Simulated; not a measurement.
**Ga2O3 (C2/m): V_O, q = +1**

Wanted: the geometry of V_O at charge +1 in Ga2O3 (C2/m), and the states that it brings. We take a cell of 200 host atoms with 1 O taken out.

Calculated with an electronic-structure code; plane-wave PAW DFT, PBEsol; relaxation and single points of a defect supercell at fixed charge in a uniform background.

Most raw output is cut from this account.

### Step 1. The starting structure

The cell holds 199 atoms: 80 Ga and 119 O. Its edges and angles: a = 15.236 Å, b = 11.621 Å, c = 12.650 Å, α = 103.3°, β = 103.9°, γ = 90.0°. It derives from Ga2O3 (space group C2/m). Nearest the centre at fractional (0.501, 0.372, 0.504): Ga133 at 1.84 Å, Ga94 at 1.84 Å, Ga81 at 1.94 Å, O86 at 2.82 Å, O50 at 2.86 Å, O90 at 2.86 Å, O47 at 2.90 Å, O87 at 2.90 Å. The cell carries charge +1.

The host's dielectric constants go in as inputs: (4.10, 4.20, 4.21) for the electrons alone, principal values (10.87, 10.92, 13.83) with the ions, computed on the host (DFPT, PBEsol).

The cell's shortest repeat is 11.6 Å.

The run is spin-polarised, with the moment locked to 1 μB.

### Step 2. Relaxing the atoms, PBEsol

Each atom starts 0.04 Å or so off its site in a random direction. Forces are taken at the zone centre alone. The cell holds 1 electron fewer than the neutral one, with a uniform background that keeps it neutral on the whole. The electron count is odd, so at least one spin is unpaired; this run locks the moment at 1 μB.

Contents of qp1_M1.relax/input.yaml:

```yaml
crystal:
  lattice:
    - [0.0, 3.0472982, 0.0]
    - [-1.38022688, 0.0, 5.64395761]
    - [6.1389791, -1.5236491, 0.00393443]
  atoms:
    - { symbol: Ga, position: [0.341276, 0.68544, 0.682553] }
    - { symbol: Ga, position: [0.658724, 0.31456, 0.317447] }
    - { symbol: Ga, position: [0.909492, 0.204603, 0.818985] }
    - { symbol: Ga, position: [0.090508, 0.795397, 0.181015] }
    - { symbol: O, position: [0.503788, 0.744085, 0.007577] }
    - { symbol: O, position: [0.496212, 0.255915, 0.992423] }
    - { symbol: O, position: [0.826787, 0.437239, 0.653575] }
    - { symbol: O, position: [0.173213, 0.562761, 0.346425] }
    - { symbol: O, position: [0.165274, 0.109527, 0.330548] }
    - { symbol: O, position: [0.834726, 0.890473, 0.669452] }
  supercell: [5, 2, 2]
  defects: [{ vacancy: 94 }]
total_charge: 1
basis:
  ecutwfc: 420
  xc_grid: 2
hamiltonian:
  xc: pbesol
  pseudopotentials: { kind: paw, paw: { folder: soft_1 }, xc_functional: pbe }
kpoints:
  mp_grid: { grid: [1, 1, 1] }
magnetization:
  spin_polarized: true
  initial_magnetization: 1
  spin_locking: { lock_magnetization: hard }
scf:
  occupations: { method: fixed }
  max_iter: 60
output:
  forces: true
  charged_corrections:
    epsilon: [4.1, 4.2, 4.21]
    static_epsilon: [[11.09, 0.0, -0.77], [0.0, 10.92, 0.0], [-0.77, 0.0, 13.61]]
    defect_position: [0.500758, 0.372043, 0.503789]
relax:
  f_tol: 0.02
  max_steps: 60
  random_displacement: { amplitude: 0.04, seed: 8298 }
checkpoint:
  write: "../qp1_M1.relax.run"
  compress: false
  write_wavefunctions: true
  write_every: 100000
```

Run with:

```sh
$ dft run input.yaml --threads 32 --pin off --max-ram 84787MiB --backend cuda --events-out ev --progress --plain --runs-dir out --max-vram 78GiB
```

Wall time 15 s (1 × NVIDIA GB200 with 32 threads of Arm Neoverse V2, shared host); peak memory 3.6 GiB; 50 s of CPU time.

Relaxation path:

```csv
step,energy less that of the first step (eV),largest force component (eV/Å)
1,0.0000,1.9540
2,-2.2245,1.0389
3,-3.2322,0.1285
4,-3.2499,0.0489
5,-3.2492,0.1447
6,-3.2534,0.0141
```

Relaxation step 5 was tried and not accepted.

The atoms that moved most (Å, from the sites as typed, ahead of the random displacement, the mean shift of all atoms taken out):

```csv
atom,dx,dy,dz,length
Ga81,-0.207,-0.001,-0.046,0.212
O86,-0.033,0.000,0.178,0.181
O90,0.118,-0.046,-0.011,0.127
O50,0.116,0.046,-0.010,0.125
O88,-0.097,-0.002,-0.004,0.097
Ga84,-0.089,-0.004,0.020,0.091
Ga133,0.068,-0.045,0.019,0.084
Ga94,0.052,0.051,0.021,0.075
```

The largest force component ends at 0.0141 eV/Å, within the tolerance of 0.02 eV/Å. The energy fell by 3.25 eV, counted from the randomly displaced start.

The atoms nearest to the centre after the run:

```csv
atom,distance (Å)
Ga94,1.831
Ga133,1.848
Ga81,2.155
O86,2.634
O50,2.742
O90,2.742
O87,2.872
O47,2.873
```

### Step 3. Single point on the relaxed structure

Contents of qp1_M1.gamma/input.yaml:

```yaml
crystal:
  checkpoint: "../qp1_M1.relax.run"
  host: checkpoint
total_charge: 1
basis:
  ecutwfc: 420
  xc_grid: 2
hamiltonian:
  xc: pbesol
  pseudopotentials: { kind: paw, paw: { folder: soft_1 }, xc_functional: pbe }
kpoints:
  mp_grid: { grid: [1, 1, 1] }
magnetization:
  spin_polarized: true
  initial_magnetization: 1
  spin_locking: { lock_magnetization: hard }
scf:
  occupations: { method: fixed }
  max_iter: 60
output:
  forces: true
  charged_corrections:
    epsilon: [4.1, 4.2, 4.21]
    static_epsilon: [[11.09, 0.0, -0.77], [0.0, 10.92, 0.0], [-0.77, 0.0, 13.61]]
    defect_position: [0.500758, 0.372043, 0.503789]
  eigenvalues: true
checkpoint:
  read: "../qp1_M1.relax.run"
  write: "../qp1_M1.gamma.run"
  compress: false
  write_wavefunctions: false
  write_every: 100000
```

It took 3.3 s on 1 × NVIDIA GB200 with 32 threads; peak memory 2.3 GiB; 7.9 s of CPU time.

The largest moments in the atoms' spheres: O118 0.05, O158 0.05, O97 0.04, O137 0.04, Ga94 0.03, Ga133 0.03 μB.

### Step 4. Single point on the relaxed structure

The energy is taken again at one point at (¼, ¼, ¼), on the same structure. This run also reports how far each state near the gap is spread, and the spin density at the nuclei.

The sampling is now one point at (¼, ¼, ¼).

qp1_M1.quarter/input.yaml, as its differences from qp1_M1.gamma/input.yaml of step 3:

```diff
@@ -11,3 +11,3 @@
 kpoints:
-  mp_grid: { grid: [1, 1, 1] }
+  mp_grid: { grid: [1, 1, 1], shift: [0.25, 0.25, 0.25] }
 magnetization:
@@ -26,5 +26,7 @@
   eigenvalues: true
+  eigenstates: { localisation: true }
+  efg: {}
 checkpoint:
   read: "../qp1_M1.relax.run"
-  write: "../qp1_M1.gamma.run"
+  write: "../qp1_M1.quarter.run"
   compress: false
```

Wall time 13 s (1 × NVIDIA GB200 with 32 threads); peak memory 3 GiB; 3.5 min of CPU time.

Under PBEsol at one point at (¼, ¼, ¼) the largest force component on this structure is 0.12 eV/Å, so it isn't at rest in these settings.

From eigenstates.tsv, first k-point; energies on the run's zero. The participation number counts the atoms that a state is spread over, of 199; bands count from 0.

```csv
spin,band,energy (eV),occupation,participation,largest share on,share
down,870,7.770,1.00,26.1,O36,0.08
down,871,7.777,1.00,27.6,O35,0.07
down,872,7.788,1.00,86.3,O59,0.02
down,873,7.803,1.00,22.4,O175,0.09
down,874,7.811,1.00,20.9,O165,0.09
down,875,7.855,1.00,73.5,O189,0.03
down,876,9.482,0.00,8.6,Ga94,0.22
down,877,10.983,0.00,189.3,Ga133,0.01
down,878,11.418,0.00,169.6,Ga94,0.02
down,879,11.615,0.00,162.3,Ga63,0.01
down,880,11.899,0.00,175.8,Ga133,0.01
up,871,7.775,1.00,26.7,O35,0.08
up,872,7.784,1.00,81.7,O59,0.02
up,873,7.802,1.00,22.1,O175,0.09
up,874,7.811,1.00,20.8,O165,0.09
up,875,7.854,1.00,71.8,O189,0.03
up,876,8.752,1.00,8.8,Ga94,0.22
up,877,10.957,0.00,192.0,Ga81,0.01
up,878,11.387,0.00,152.2,Ga94,0.03
up,879,11.591,0.00,162.2,Ga81,0.02
up,880,11.872,0.00,169.2,Ga133,0.02
up,881,12.084,0.00,18.7,Ga133,0.15
```

Under PBEsol at one point at (¼, ¼, ¼), the highest filled state is spin up, spread over 9 of 199 atoms, and the lowest empty one, 0.73 eV above it, is spin down, spread over 9 of 199 atoms.

The largest moments in the atoms' spheres: O118 0.06, O158 0.05, O97 0.04, O137 0.04, Ga94 0.03, Ga133 0.03 μB.

Isotropic hyperfine couplings from the contact spin densities (Fermi contact term with core polarisation, no dipolar part), the largest:

```csv
atom,isotope,distance from the centre (Å),contact spin density (e/Å³),A (MHz)
Ga94,69Ga,1.83,5.37,855.7
Ga133,69Ga,1.85,5.14,819.3
Ga72,69Ga,4.59,0.145,23.1
Ga151,69Ga,4.59,0.143,22.8
Ga54,69Ga,4.66,0.121,19.3
O97,17O,2.95,0.214,-19.3
Ga173,69Ga,4.67,0.117,18.7
O137,17O,2.97,0.204,-18.3
O118,17O,2.95,0.198,-17.8
O158,17O,2.96,0.196,-17.6
```

From the caveats of place-levels on the PBEsol run of this state at one point at (¼, ¼, ¼), each cut to its opening words:

- charge +1 (1 μB): how wide its charge is, is not read beside other atoms or cores, and a band state would take no correction

### Step 5. Outcome

```
charge                                                                 : +1
total moment                                                           : 1.00 μB, locked in the input
energy gained in the first finished relaxation of this state as set up : 3.25 eV, from the randomly displaced start
largest displacement from the ideal sites                              : 0.21 Å
atoms nearest to the centre                                            : Ga 1.83, Ga 1.85, Ga 2.16, O 2.63, O 2.74, O 2.74 Å
correction by place-levels, image charge and alignment (PBEsol)        : 0.08 eV
largest moment in an atom's sphere                                     : 0.05 μB on O118, 3.0 Å from the centre; 1 other comes within a tenth of that
highest filled state at the first k-point                              : spin up, spread over 9 of 199 atoms
lowest empty state at the first k-point                                : 0.73 eV above it, spin down, spread over 9 of 199 atoms
largest moment in an atom's sphere                                     : 0.06 μB on O118, 3.0 Å from the centre; 1 other comes within a tenth of that
largest contact hyperfine coupling                                     : 856 MHz (69Ga, Ga94)
```

**Reading.** At charge +1 the cell relaxes by 3.25 eV from its start (a figure that depends in part on that start) in its first finished relaxation; after the last one (PBEsol) atoms stand up to 0.21 Å from the ideal sites; at the first k-point the highest filled state is spread over 9 of 199 atoms and the lowest empty one lies 0.73 eV above it. place-levels (PBEsol) holds charge +1 at 1 μB, and puts (+1/0) at 0.83 eV above the valence top, with a gap of 2.22 eV. The energy fell by 3.253 eV from the randomly displaced start; against the sites as typed, Ga81 ends farthest off, by 0.21 Å, once the mean shift is taken out. What this leaves open: one k-point off the zone centre stands for the whole zone; PBEsol makes the gap too small and tends to spread out bound carriers; force components of up to 0.12 eV/Å remain in a run at the final settings.

[Logs are printed without paths, hosts, clocks, repeated set-up lines and the standing remarks that a program may print on its own settings, such as how far it seeks lower states.]

[Hosts, paths, dates, database ids (printed as entryN), source tags and the programs' standing remarks are cut or masked in the printed files.]

[A defect's name tells the site on which it was built; relaxed atoms can leave that site.]

[For some hosts the program warned that the k-mesh of the response run may be too coarse for force constants and the static dielectric constant; such warnings are not shown here.]
